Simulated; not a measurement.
Entries from a set of simulations; values are calculated unless marked as measured.

## λ, α²F and ρ(T) of MnSi (P2_13)

Symmetry: P2_13, No. 198, cubic system. The conventional cell has a = 4.518 Å, b = 4.518 Å, c = 4.518 Å, α = 90.00°, β = 90.00°, γ = 90.00°. Nearest to Mn lie 7 Si at 2.28 to 2.53 Å. Si has 7 Mn at 2.28 to 2.53 Å nearest. Farther neighbours are not listed.

```
Mn Si
1.0
     4.51777    0.00000    0.00000
     0.00000    4.51777    0.00000
     0.00000    0.00000    4.51777
Mn Si
4 4
Direct
  0.13643 0.13643 0.13643
  0.36357 0.86357 0.63643
  0.63643 0.36357 0.86357
  0.86357 0.63643 0.36357
  0.84516 0.84516 0.84516
  0.65484 0.15484 0.34516
  0.34516 0.65484 0.15484
  0.15484 0.34516 0.65484
```

| Quantity | Value |
| --- | --- |
| method | DFT PBE, scalar-relativistic, plane waves, PAW; PAW set soft_1 |
| program | unnamed code |
| settings of one run | cutoff 420 eV, 6×6×6 k-mesh, Gaussian occupations, smearing width 0.15 eV, collinear spin, 12×12×12 scattering mesh, 2×2×2 q-mesh, PAW set soft 1, starting moments 1.06 1.06 1.06 1.06 0 0 0 0 μB |
| cost | 6 runs, 38 min in all on 4 threads of Arm Neoverse V2, shared host (the runs of this entry) |
| notes | The run is spin-polarised, with a total moment of 3.83 μB a cell (absolute 4.43). The program’s warnings: phonon interpolation lacks quadrupole term. The resistivity is not converged: the component that moves most changes by 16 % between the two finest meshes at 300 K. The Sommerfeld coefficient follows from γ = (π²/3) k_B² N(E_F)(1 + λ) with both spins counted, 4.09 with the factor and 2.74 without (mJ/(mol K²), run with scattering mesh 12×12×12). At 800 K the mean free path from ρℓ/ρ falls to about 0.68 nm in the direction where it is shortest, a few atomic spacings, where real metals begin to saturate below the Boltzmann values. In the run quoted no mode is imaginary at the wavevectors of the 2×2×2 mesh; wavevectors off that mesh are interpolated. Only scattering by harmonic phonons counts; impurities, grain boundaries, magnons and spin disorder and thermal expansion are left out. The magnetic order is the one started from and need not be the ground state. |
| run | PBE, q 2×2×2, k 6×6×6, scattering 12×12×12 (scattering mesh 12×12×12) |
| coupling constant λ | spin up: 0.0545; spin down: 0.621 |
| log mean phonon energy ħω_log | spin up: 28.9 meV; spin down: 28.9 meV |
| states at the Fermi level | spin up: 1.07 states/eV/spin/cell; spin down: 3.58 states/eV/spin/cell |
| resistivity at 300 K | 107 μΩ cm |
| Drude plasma energy | spin up: 0.308 eV; spin down: 2.31 eV |
| resistivity times mean free path | 20.0 × 10⁻¹⁶ Ω m² |
| Hall coefficient at 300 K | 25 × 10⁻¹¹ m³/C |
| change between its two finest scattering meshes | λ 34 %, resistivity at 300 K 16 % |
| time of that run | 17 min |

On the last rung that gave a resistivity at the base settings (q 2×2×2, k 6×6×6, scattering 12×12×12), MnSi (P2_13) has λ = 0.49 and a phonon-limited resistivity of 107 μΩ cm at 300 K. Spin-disorder or residual scattering, left out here, can add to the phonon part.

[Logs are printed without paths, hosts, clocks, repeated set-up lines and the standing remarks that a program may print on its own settings, such as how far it seeks lower states.]

[Hosts, paths, dates, database ids (printed as entryN), source tags and the programs' standing remarks are cut or masked in the printed files.]
